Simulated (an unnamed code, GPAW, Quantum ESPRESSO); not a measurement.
# The (001) face of ZrSnTe (12-atom slab): surface electronic structure, part 9 of 10

How far below the vacuum do the levels of the (001) face of ZrSnTe (12-atom slab) lie, and where along the normal do they sit?

What experiments report for this system:
- Band energy, binding energy of the turning point of the alpha2 band along Gamma-X, below Fermi level: 80 meV (ARPES; flux-grown single crystal cleaved in situ, Zr and Te terminated (001) surface; surface-derived band, mainly from the top unit cell; compare with a slab calculation, not bulk). “Emergence of topological bands on the surface of ZrSnTe crystal”, 2016, arxiv:1601.07294.

unnamed code, Quantum ESPRESSO 7.5 and GPAW 26.7.0; DFT, LDA, plane-wave PAW, default files, scalar-relativistic (the session's first sound run).

So far, work function, upper face (eV): step 3 (relaxation, LDA) 4.79; step 4 (bands by layer, LDA) 4.80; step 5 (with spin–orbit coupling, LDA spin-orbit) 4.78; step 8 (Quantum ESPRESSO: planar potential) 4.82; step 11 (the same cell in GPAW, LDA, GPAW) 4.81.

### Step 12. GPAW with atomic orbitals

This step: DFT, LDA, PAW datasets of GPAW, numerical atomic orbitals (LCAO), scalar-relativistic (GPAW 26.7.0).

An atomic-orbital basis pays off in large cells; this run shows what it costs in accuracy.

Input file run.py:

```python
import json
import numpy as np
from ase import Atoms
from ase.parallel import paropen
from gpaw import GPAW, PW, FermiDirac, Mixer, MixerDif, setup_paths

atoms = Atoms(['Te', 'Zr', 'Sn', 'Sn', 'Zr', 'Te', 'Te', 'Zr', 'Sn', 'Sn', 'Zr', 'Te'],
              cell=[[4.097079, 0.0, 0.0], [0.0, 4.097079, 0.0], [0.0, 0.0, 31.473379]],
              scaled_positions=[[1.0, 0.5, 0.742364], [0.5, 1.0, 0.708713], [0.5, 0.5, 0.637697], [1.0, 1.0, 0.637697], [1.0, 0.5, 0.566001], [0.5, 1.0, 0.533334], [1.0, 0.5, 0.466666], [0.5, 1.0, 0.433999], [0.5, 0.5, 0.362303], [1.0, 1.0, 0.362303], [1.0, 0.5, 0.291287], [0.5, 1.0, 0.257636]],
              pbc=(True, True, True))
params = dict(mode='lcao',
              xc='LDA',
              kpts={'size': (10, 10, 1), 'gamma': True},
              occupations=FermiDirac(0.05),
              nbands=-17,
              maxiter=200,
              txt='gs.txt',
              basis='dzp',
              h=0.2,
              mixer=Mixer(0.05, 8, 80))
atoms.calc = calc = GPAW(**params)
atoms.get_potential_energy()
ef = calc.get_fermi_level()
nk, ns = len(calc.get_ibz_k_points()), calc.get_number_of_spins()
out = dict(free=atoms.get_potential_energy(force_consistent=True), ef=ef, nel=calc.get_number_of_electrons(), cell=atoms.cell[:], frac=atoms.get_scaled_positions(wrap=False),
           eig=[[calc.get_eigenvalues(k, s) for k in range(nk)] for s in range(ns)], forces=atoms.get_forces(apply_constraint=False))
out['v'] = calc.get_electrostatic_potential().mean(axis=(0, 1))
out['site_potential'] = calc.get_atomic_electrostatic_potentials()
dos = calc.dos(shift_fermi_level=False)
e = ef + np.arange(-30, 12, 0.05)
out['e'], out['dos'] = e - ef, dos.raw_dos(e, width=0.15)
kpts = [[0.5, 0.5, 0.0], [0.464286, 0.464286, 0.0], [0.428571, 0.428571, 0.0], [0.392857, 0.392857, 0.0], ..., [0.5, 0.45, 0.0]]  # list cut here
bands = calc.fixed_density(kpts=kpts, symmetry='off', txt='bands.txt')
out['band_e'] = [[bands.get_eigenvalues(k, s) for k in range(len(kpts))] for s in range(ns)]
bands.write('bands.gpw', mode='all')
with paropen('out.json', 'w') as f:
    json.dump(out, f, default=lambda a: a.tolist())
```

Launch:

```console
> OMP_NUM_THREADS=1 mpirun -n 4 gpaw python run.py > run.log
```

The log of the run:

```text
__  _  _
 | _ |_)|_||  |
 |__||  | ||/\| - 26.7.0

units:  Angstrom and eV
cores:  4
OpenMP: True

Versions:

Paths:

Git-hashes:

OMP_NUM_THREADS: 1

Environment variables:
  GPAW_CPUPY:          False
  GPAW_DEBUG:          False
  GPAW_MPI_BACKEND:    cgpaw
  GPAW_MPI_OPTIONS:    None
  GPAW_NO_C_EXTENSION: False
  GPAW_NO_GPU_MPI:     False
  GPAW_TRACE:          False
  GPAW_USE_GPUS:       False

Input parameters:
  mode=LCAO(),
  basis={'default': 'dzp'},
  h=0.2,
  kpts=MonkhorstPack(size=(10, 10, 1), gamma=True),
  maxiter=200,
  mixer=Pulay(name='pulay', nmaxold=8, beta=0.05, weight=80, sigma=0.015, g_ss=None),
  nbands=-17,
  occupations=Occupations(name='fermi-dirac', width=0.05, fixmagmom=False),
  xc=XC(name='LDA')
    .---------.
   /|         |
  / |         |
 *  |         |
 |  |         |
 |  |         |
 |  |         |
 |  |         |
 |  |         |
 |  |         |
 |  |         |
 |  |         |
 | Te         |
 |  |         |
 |  | Zr      |
 |  |         |
 |  |   Sn    |
 Sn |         |
 | Zr         |
 |  |         |
 |  |         |
 |  | Te      |
 | Te         |
 |  |         |
 |  |         |
 |  | Zr      |
 |  |   Sn    |
 |  |         |
 Sn |         |
 | Zr         |
 |  |         |
[...]
|  | Te      |
[...]
|  .---------.
 | /         /
 |/         /
 *---------*

Atoms  # Å, Bohr magnetons
|    | symbol |        x |        y |         z |    initial magnetic moments |
|----|--------|----------|----------|-----------|-----------------------------|
|  0 |     Te | 4.097079 | 2.048539 | 23.364704 | ( 0.0000,  0.0000,  0.0000) |
|  1 |     Zr | 2.048539 | 4.097079 | 22.305593 | ( 0.0000,  0.0000,  0.0000) |
|  2 |     Sn | 2.048539 | 2.048539 | 20.070479 | ( 0.0000,  0.0000,  0.0000) |
|  3 |     Sn | 4.097079 | 4.097079 | 20.070479 | ( 0.0000,  0.0000,  0.0000) |
|  4 |     Zr | 4.097079 | 2.048539 | 17.813964 | ( 0.0000,  0.0000,  0.0000) |
|  5 |     Te | 2.048539 | 4.097079 | 16.785823 | ( 0.0000,  0.0000,  0.0000) |
|  6 |     Te | 4.097079 | 2.048539 | 14.687556 | ( 0.0000,  0.0000,  0.0000) |
|  7 |     Zr | 2.048539 | 4.097079 | 13.659415 | ( 0.0000,  0.0000,  0.0000) |
|  8 |     Sn | 2.048539 | 2.048539 | 11.402900 | ( 0.0000,  0.0000,  0.0000) |
|  9 |     Sn | 4.097079 | 4.097079 | 11.402900 | ( 0.0000,  0.0000,  0.0000) |
| 10 |     Zr | 4.097079 | 2.048539 |  9.167786 | ( 0.0000,  0.0000,  0.0000) |
| 11 |     Te | 2.048539 | 4.097079 |  8.108675 | ( 0.0000,  0.0000,  0.0000) |

Unit cell  # Å
| periodic |        x |        y |         z |   lengths |    angles |
|----------|----------|----------|-----------|-----------|-----------|
|      yes | 4.097079 | 0.000000 |  0.000000 |  4.097079 | 90.000000 |
|      yes | 0.000000 | 4.097079 |  0.000000 |  4.097079 | 90.000000 |
|      yes | 0.000000 | 0.000000 | 31.473379 | 31.473379 | 90.000000 |

Number of symmetries: 8
Symmetry operations  # r_c * U_cc + t_c -> r_c
|   | kind |            matrix            |
|---|------|------------------------------|
| 0 |  E   |  1, 0, 0,  0, 1, 0,  0, 0, 1 |
| 1 |  σ   |  1, 0, 0,  0,-1, 0,  0, 0, 1 |
| 2 |  C2  |  0, 1, 0,  1, 0, 0,  0, 0,-1 |
| 3 |  S4  |  0, 1, 0, -1, 0, 0,  0, 0,-1 |
| 4 |  S4  |  0,-1, 0,  1, 0, 0,  0, 0,-1 |
| 5 |  C2  |  0,-1, 0, -1, 0, 0,  0, 0,-1 |
| 6 |  σ   | -1, 0, 0,  0, 1, 0,  0, 0, 1 |
| 7 |  C2  | -1, 0, 0,  0,-1, 0,  0, 0, 1 |

BZ-sampling:
  Number of BZ points: 100
  Number of IBZ points: 21

  Monkhorst-Pack size: [10, 10, 1]
  Monkhorst-Pack shift: [0.05, 0.05, 0.0]

K-points  # in reciprocal-cell coordinates
|     |                                coordinates |     weight |
|-----|--------------------------------------------|------------|
|   0 | (  0.00000000,   0.00000000,   0.00000000) | 0.01000000 |
|   1 | (  0.10000000,   0.00000000,   0.00000000) | 0.04000000 |
|   2 | (  0.10000000,   0.10000000,   0.00000000) | 0.04000000 |
|   3 | (  0.20000000,   0.00000000,   0.00000000) | 0.04000000 |
|   4 | (  0.20000000,   0.10000000,   0.00000000) | 0.08000000 |
|   5 | (  0.20000000,   0.20000000,   0.00000000) | 0.04000000 |
|   6 | (  0.30000000,   0.00000000,   0.00000000) | 0.04000000 |
|   7 | (  0.30000000,   0.10000000,   0.00000000) | 0.08000000 |
|   8 | (  0.30000000,   0.20000000,   0.00000000) | 0.08000000 |
|   9 | (  0.30000000,   0.30000000,   0.00000000) | 0.04000000 |
| ... |                                            |            |
|  20 | (  0.50000000,   0.50000000,   0.00000000) | 0.01000000 |

basis functions: 260
Spin-components: 1 (collinear spins)
Bands:           81
Projectors:      68
Spin-degeneracy: 2
Datatype:        <class 'complex'>

  Storage: CPU
  Wave functions: 7_076_160 bytes (1_769_040 per core)

Parallelization:
  kpt:    4
  domain: 1
  band:   1

Density:
  Valence electrons: 128.0
  Components: 1
  Grid points: [ 20  20 156]
  Charge: 0.0  # |e|

Potential:
  Grid points: [ 20  20 156]

species:
  Te:
    name:    Tellurium
    Z:       52.0
    valence: 6
    core:    46
    charge:  0.0  # [|e|]
    file:    Te.LDA.gz
    compensation charges:
      type: gauss
      rc: 0.36  # [Å]
      lmax: 2
    cutoffs:
      filter: 2.09  # [Å]
      core: 3.17  # [Å]
    projectors
    | kind |    occ | energy [eV] | rcut [Å] |
    |------|--------|-------------|----------|
    |   5s |  2.000 |     -15.337 |    1.180 |
    |   5p |  4.000 |      -6.113 |    1.196 |
    |    s |        |      11.875 |    1.180 |
    |    p |        |      21.098 |    1.196 |
    |    d |        |       0.000 |    1.238 |

    LCAO basis set for Te:
      Name: dzp
      File: Te.dzp.basis.gz
      Number of radial functions: 5
      Number of spherical harmonics: 13
        l=0, rc=6.2500 Bohr: 5s-sz confined orbital
        l=1, rc=8.0156 Bohr: 5p-sz confined orbital
        l=0, rc=3.5469 Bohr: 5s-dz split-valence wave
        l=1, rc=4.6875 Bohr: 5p-dz split-valence wave
        l=2, rc=8.0156 Bohr: d-type Gaussian polarization
      Number of RI-basis functions 0

  Zr:
    name:    Zirconium
    Z:       40.0
    valence: 12
    core:    28
    charge:  0.0  # [|e|]
    file:    Zr.LDA.gz
    compensation charges:
      type: gauss
      rc: 0.40  # [Å]
      lmax: 2
    cutoffs:
      filter: 2.39  # [Å]
      core: 1.59  # [Å]
    projectors
    | kind |    occ | energy [eV] | rcut [Å] |
    |------|--------|-------------|----------|
    |   4s |  2.000 |     -54.491 |    1.323 |
    |   5s |  2.000 |      -4.587 |    1.323 |
    |   4p |  6.000 |     -32.510 |    1.334 |
    |   5p |  0.000 |      -1.548 |    1.334 |
[...]
Wave functions: 7_076_160 bytes (1_769_040 per core)

Parallelization:
  kpt:    4
  domain: 1
  band:   1

Density:
  Valence electrons: 128.0
  Components: 1
  Grid points: [ 20  20 156]
  Charge: 0.0  # |e|

Potential:
  Grid points: [ 20  20 156]

species:
  Te:
    name:    Tellurium
    Z:       52.0
    valence: 6
    core:    46
    charge:  0.0  # [|e|]
    file:    Te.LDA.gz
    compensation charges:
      type: gauss
      rc: 0.36  # [Å]
      lmax: 2
    cutoffs:
      filter: 2.09  # [Å]
      core: 3.17  # [Å]
    projectors
    | kind |    occ | energy [eV] | rcut [Å] |
    |------|--------|-------------|----------|
    |   5s |  2.000 |     -15.337 |    1.180 |
    |   5p |  4.000 |      -6.113 |    1.196 |
    |    s |        |      11.875 |    1.180 |
    |    p |        |      21.098 |    1.196 |
    |    d |        |       0.000 |    1.238 |

    LCAO basis set for Te:
      Name: dzp
      File: Te.dzp.basis.gz
      Number of radial functions: 5
      Number of spherical harmonics: 13
        l=0, rc=6.2500 Bohr: 5s-sz confined orbital
        l=1, rc=8.0156 Bohr: 5p-sz confined orbital
        l=0, rc=3.5469 Bohr: 5s-dz split-valence wave
        l=1, rc=4.6875 Bohr: 5p-dz split-valence wave
        l=2, rc=8.0156 Bohr: d-type Gaussian polarization
      Number of RI-basis functions 0

  Zr:
    name:    Zirconium
    Z:       40.0
    valence: 12
    core:    28
    charge:  0.0  # [|e|]
    file:    Zr.LDA.gz
    compensation charges:
      type: gauss
      rc: 0.40  # [Å]
      lmax: 2
    cutoffs:
      filter: 2.39  # [Å]
      core: 1.59  # [Å]
    projectors
    | kind |    occ | energy [eV] | rcut [Å] |
    |------|--------|-------------|----------|
    |   4s |  2.000 |     -54.491 |    1.323 |
    |   5s |  2.000 |      -4.587 |    1.323 |
    |   4p |  6.000 |     -32.510 |    1.334 |
    |   5p |  0.000 |      -1.548 |    1.334 |
    |   4d |  2.000 |      -3.736 |    1.244 |
    |    d |        |      23.475 |    1.244 |

    LCAO basis set for Zr:
      Name: dzp
      File: Zr.dzp.basis.gz
      Number of radial functions: 11
      Number of spherical harmonics: 29
        l=0, rc=3.8594 Bohr: 4s-sz confined orbital
        l=0, rc=10.2031 Bohr: 5s-sz confined orbital
        l=1, rc=4.4531 Bohr: 4p-sz confined orbital
        l=1, rc=13.3594 Bohr: 5p-sz confined orbital
        l=2, rc=7.9062 Bohr: 4d-sz confined orbital
        l=0, rc=2.2969 Bohr: 4s-dz split-valence wave
        l=0, rc=6.2344 Bohr: 5s-dz split-valence wave
        l=1, rc=2.7344 Bohr: 4p-dz split-valence wave
        l=1, rc=8.3594 Bohr: 5p-dz split-valence wave
        l=2, rc=4.6250 Bohr: 4d-dz split-valence wave
        l=1, rc=10.2031 Bohr: p-type Gaussian polarization
      Number of RI-basis functions 0

  Sn:
    name:    Tin
    Z:       50.0
    valence: 14
    core:    36
    charge:  0.0  # [|e|]
    file:    Sn.LDA.gz
    compensation charges:
      type: gauss
      rc: 0.38  # [Å]
      lmax: 2
    cutoffs:
      filter: 2.23  # [Å]
      core: 2.35  # [Å]
    projectors
    | kind |    occ | energy [eV] | rcut [Å] |
    |------|--------|-------------|----------|
    |   5s |  2.000 |     -10.799 |    1.201 |
    |   5p |  2.000 |      -3.869 |    1.270 |
    |   4d | 10.000 |     -25.910 |    1.185 |
    |    s |        |      16.413 |    1.201 |
    |    p |        |      23.342 |    1.270 |
    |    d |        |       1.302 |    1.185 |

    LCAO basis set for Sn:
      Name: dzp
      File: Sn.dzp.basis.gz
      Number of radial functions: 7
      Number of spherical harmonics: 23
        l=0, rc=7.1250 Bohr: 5s-sz confined orbital
        l=1, rc=9.5469 Bohr: 5p-sz confined orbital
        l=2, rc=4.0625 Bohr: 4d-sz confined orbital
        l=0, rc=4.1250 Bohr: 5s-dz split-valence wave
        l=1, rc=5.6719 Bohr: 5p-dz split-valence wave
        l=2, rc=2.5938 Bohr: 4d-dz split-valence wave
        l=2, rc=9.5469 Bohr: d-type Gaussian polarization
      Number of RI-basis functions 0

Reference energy: -1801158.582599  # eV

eigensolver:
  <gpaw.new.lcao.eigensolver.LCAOEigensolver object at 0x6f8e8d0e750>
density mixing:
  Pulay-Mixer
  Linear mixing parameters: 0.05
  Old densities: 8
  Fourier metric: weight=80, sigma=0.015

occupation numbers:
  Fermi-Dirac:
    width: 0.0500  # eV

FastPoissonSolver using
    Stencil: 6*3+1=19 point O(h^6) finite-difference Laplacian
    FFT axes: [np.int64(0), np.int64(1), np.int64(2)]
    FST axes: []

xc functional:
  name: None
interpolation: tri-quintic # 5. degree polynomial

convergence criteria:
- Maximum [total energy] change in last 3 cyles: 0.0005 eV / valence electron
- Maximum integral of absolute [dens]ity change: 0.0001 electrons / valence electron
- Maximum integral of absolute [eigenst]ate change: 4e-08 eV^2 / valence electron
maximum number of iterations: 200

SCF iterations
|iter     |      energy | eigst |  dens |
|---------|-------------|-------|-------|
|iter:   1|  -73.869764 |      c|       |
|iter:   2|  -72.891968 |      c| -1.29 |
|iter:   3|  -71.824189 |      c| -1.36 |
|iter:   4|  -71.732969 |      c| -1.52 |
|iter:   5|  -71.481252 |      c| -1.57 |
|iter:   6|  -71.454738 |      c| -1.92 |
|iter:   7|  -71.454006c|      c| -2.30 |
|iter:   8|  -71.453843c|      c| -2.34 |
|iter:   9|  -71.452652c|      c| -2.78 |
|iter:  10|  -71.451897c|      c| -2.90 |
|iter:  11|  -71.452169c|      c| -3.40 |
|iter:  12|  -71.451830c|      c| -3.24 |
|iter:  13|  -71.451827c|      c| -3.89 |
|iter:  14|  -71.451820c|      c| -3.94 |
|iter:  15|  -71.451819c|      c| -4.44c|

Converged in 15 steps
Energy contributions relative to reference atoms: (reference = -1801158.582599)

Energy contributions:
  Kinetic:          70.248125
  Coulomb:         -65.886056
  Zero:              0.258594
  External:          0.000000
  Xc:              -76.055978
  Entropy:          -0.033009
  Spinorbit:         0.000000
  ----------------------------
  Free energy:     -71.468324
  Extrapolated:    -71.451819

dipole moment: (-92.883536, -92.883536, -0.000000)  # |e|*Ang

Fermi level: 2.758
Eigenvalues  # (at kpt = [0.000, 0.000, 0.000])
| band index |      eig [eV] | occ [0-2] |
|------------|---------------|-----------|
|          0 |       -46.870 |     2.000 |
|        ... |               |           |
|         56 |         1.046 |     2.000 |
|         57 |         1.100 |     2.000 |
|         58 |         1.100 |     2.000 |
|         59 |         1.103 |     2.000 |
|         60 |         1.103 |     2.000 |
|         61 |         1.702 |     2.000 |
|         62 |         1.702 |     2.000 |
|         63 |         1.993 |     2.000 |
|         64 |         3.118 |     0.001 |
|         65 |         3.289 |     0.000 |
|         66 |         3.401 |     0.000 |
|         67 |         3.414 |     0.000 |
|         68 |         3.491 |     0.000 |
|         69 |         3.548 |     0.000 |
|         70 |         3.549 |     0.000 |
|         71 |         3.746 |     0.000 |
|        ... |               |           |
|         80 |         5.841 |     0.000 |

No gap
No difference between direct/indirect transitions

Forces  # eV/Ang
|        x |       y |        z |
|----------|---------|----------|
|  0.00000 | 0.00000 |  0.13545 |  # Te   0
|  0.00000 | 0.00000 | -0.03524 |  # Zr   1
|  0.00000 | 0.00000 | -0.02995 |  # Sn   2
| -0.00000 | 0.00000 | -0.02995 |  # Sn   3
|  0.00000 | 0.00000 | -0.36775 |  # Zr   4
|  0.00000 | 0.00000 | -0.15552 |  # Te   5
|  0.00000 | 0.00000 |  0.15552 |  # Te   6
|  0.00000 | 0.00000 |  0.36775 |  # Zr   7
|  0.00000 | 0.00000 |  0.02995 |  # Sn   8
| -0.00000 | 0.00000 |  0.02995 |  # Sn   9
|  0.00000 | 0.00000 |  0.03524 |  # Zr  10
|  0.00000 | 0.00000 | -0.13545 |  # Te  11

```

Hardware: 4 MPI ranks of Intel Xeon Platinum 8375C at 2.90GHz (Ice Lake), shared host.

This step gave:

```yaml
free_energy: -71.4683 eV
fermi_energy: 2.758 eV
work_function_upper_face: 4.865 eV
work_function_lower_face: 4.865 eV
dos_at_the_fermi_level: 3.847 states/eV/cell
```

A(k,E), total over k along the path and E. Zero: Fermi level.

Ten even steps from '_' (0.1 eV⁻¹) to '@' (10.1 eV⁻¹), each cell a mean:
```
******++====----::::..::----------::::--======--::::----::::--==******
++++++++++**####++--::::::::::::::::::--==++++****++============++++++
@@@@@@######******##++==----------++******++++**%%%%%%%%%%%%%%%%@@@@@@
++++****************%%##++==--==++**##++====++++====++**####****++++++
....::::--==++++==++++##@@@@@@@@%%**==--------::--------------::::....
__________....::----====++++**++++++++++++++==::::..::::::..__________
______________..--==::................::--==++++==--::..______________
____________..--::::==--::::::::::::------::--**%%**--::..____________
______..::--==========++==================++**==--==++----::::..______
----========++--::----==**######****++======::::::::==++------==------
**++==------::::::--==##%%**++**##**##**++--::::::::::==++--====++++**
::::--====++++====++**====**##******++==++******++++==--++++==----::::
++====--++======++==--==--==++------==----::--==++++++**++++==--====++
====++**++====------====--======--------::::::........::==**++++++====
----====------------::..--::..::::....::--::..________....--**++------
..::--::::--------::::--::......::::....::----::::::::::::::..====....
++++------::::::::::==::..........--::........::::::::::::::..::--++++
==--::::......__..::________________::..........::::..........::::--==
____________..::..____________________::______________________________
________..::::__________________________..____________________________
==--::::....____________________________....____________________..--==
::::::____________________________________....______________..--==::::
```
Columns: k along the path (Å⁻¹) from 0 to 2.62; rows upwards: E (eV) from -7.7 to 3.07.

Peaks of A(k,E) at the labelled points: for each region the eleven nearest the zero at most, each over 6 % of that point's highest, and the highest may be left out; weight and spread sum the levels within three half widths or 0.3 eV, so near peaks share levels. Peaks of the spectral function, the first 40 of 72 rows:

| point | weight on | E (eV) | A (1/eV) | weight near the peak | rms spread of levels (eV) |
| --- | --- | --- | --- | --- | --- |
| M | total | -7.16 | 6.531 | 4 | 0 |
| M | total | -5.28 | 7.657 | 6 | 0.125 |
| M | total | -3.76 | 7.2 | 4 | 0.001 |
| M | total | -3.06 | 6.36 | 4 | 0.081 |
| M | total | -1.92 | 9.57 | 6 | 0.04 |
| M | total | 1.24 | 4.907 | 8 | 0.237 |
| M | total | 1.78 | 12.28 | 12 | 0.309 |
| M | total | 2.78 | 7.887 | 7 | 0.264 |
| M | top | -7.16 | 0.292 | 0.17 | 0 |
| M | top | -5.08 | 0.324 | 0.181 | 0.102 |
| M | top | -3.76 | 3.201 | 1.979 | 0.001 |
| M | top | -1.92 | 2.328 | 1.462 | 0.032 |
| M | top | 1.24 | 1.39 | 1.727 | 0.275 |
| M | top | 1.84 | 2.806 | 2.182 | 0.151 |
| M | top | 2.88 | 2.445 | 1.683 | 0.092 |
| M | middle | -5.34 | 3.462 | 2.217 | 0.048 |
| M | middle | -3.04 | 4.287 | 3.08 | 0.081 |
| M | middle | -1.92 | 0.86 | 0.446 | 0.043 |
| M | middle | 1.76 | 4.185 | 3.775 | 0.277 |
| M | middle | 2.22 | 2.428 | 3.958 | 0.333 |
| M | middle | 2.74 | 1.647 | 1.861 | 0.269 |
| Γ | total | -5.12 | 1.939 | 1 | 0 |
| Γ | total | -4.44 | 2.197 | 1 | 0 |
| Γ | total | -3.46 | 6.119 | 5 | 0.17 |
| Γ | total | -3.18 | 5.714 | 8 | 0.39 |
| Γ | total | -2.58 | 9.142 | 7 | 0.258 |
| Γ | total | -1.7 | 10.71 | 7 | 0.087 |
| Γ | total | -1.06 | 5.102 | 7 | 0.357 |
| Γ | total | 0.74 | 10.6 | 11 | 0.234 |
| Γ | total | 1.86 | 3.99 | 3 | 0.244 |
| Γ | total | 2.38 | 3.048 | 5 | 0.436 |
| Γ | total | 2.86 | 4.127 | 4 | 0.261 |
| Γ | top | -4.44 | 0.399 | 0.199 | 0 |
| Γ | top | -3.52 | 0.833 | 0.477 | 0.054 |
| Γ | top | -2.6 | 1.107 | 0.549 | 0.047 |
| Γ | top | -1.68 | 3.925 | 2.627 | 0.073 |
| Γ | top | 0.82 | 2.378 | 2.09 | 0.18 |
| Γ | top | 1.88 | 1.308 | 0.828 | 0.158 |
| Γ | top | 2.86 | 1.503 | 1.157 | 0.167 |
| Γ | middle | -5.14 | 0.872 | 0.495 | 0 |

(Continued in part 10 of 10.)

[Logs are printed without paths, hosts, clocks, repeated set-up lines and the standing remarks that a program may print on its own settings, such as how far it seeks lower states.]

[Hosts, paths, dates, database ids (printed as entryN), source tags and the programs' standing remarks are cut or masked in the printed files.]

[Maps of the electrostatic potential energy from the unnamed code leave out the sawtooth potential of an applied field or a dipole correction, so their vacuum need not be flat; work functions include it.]
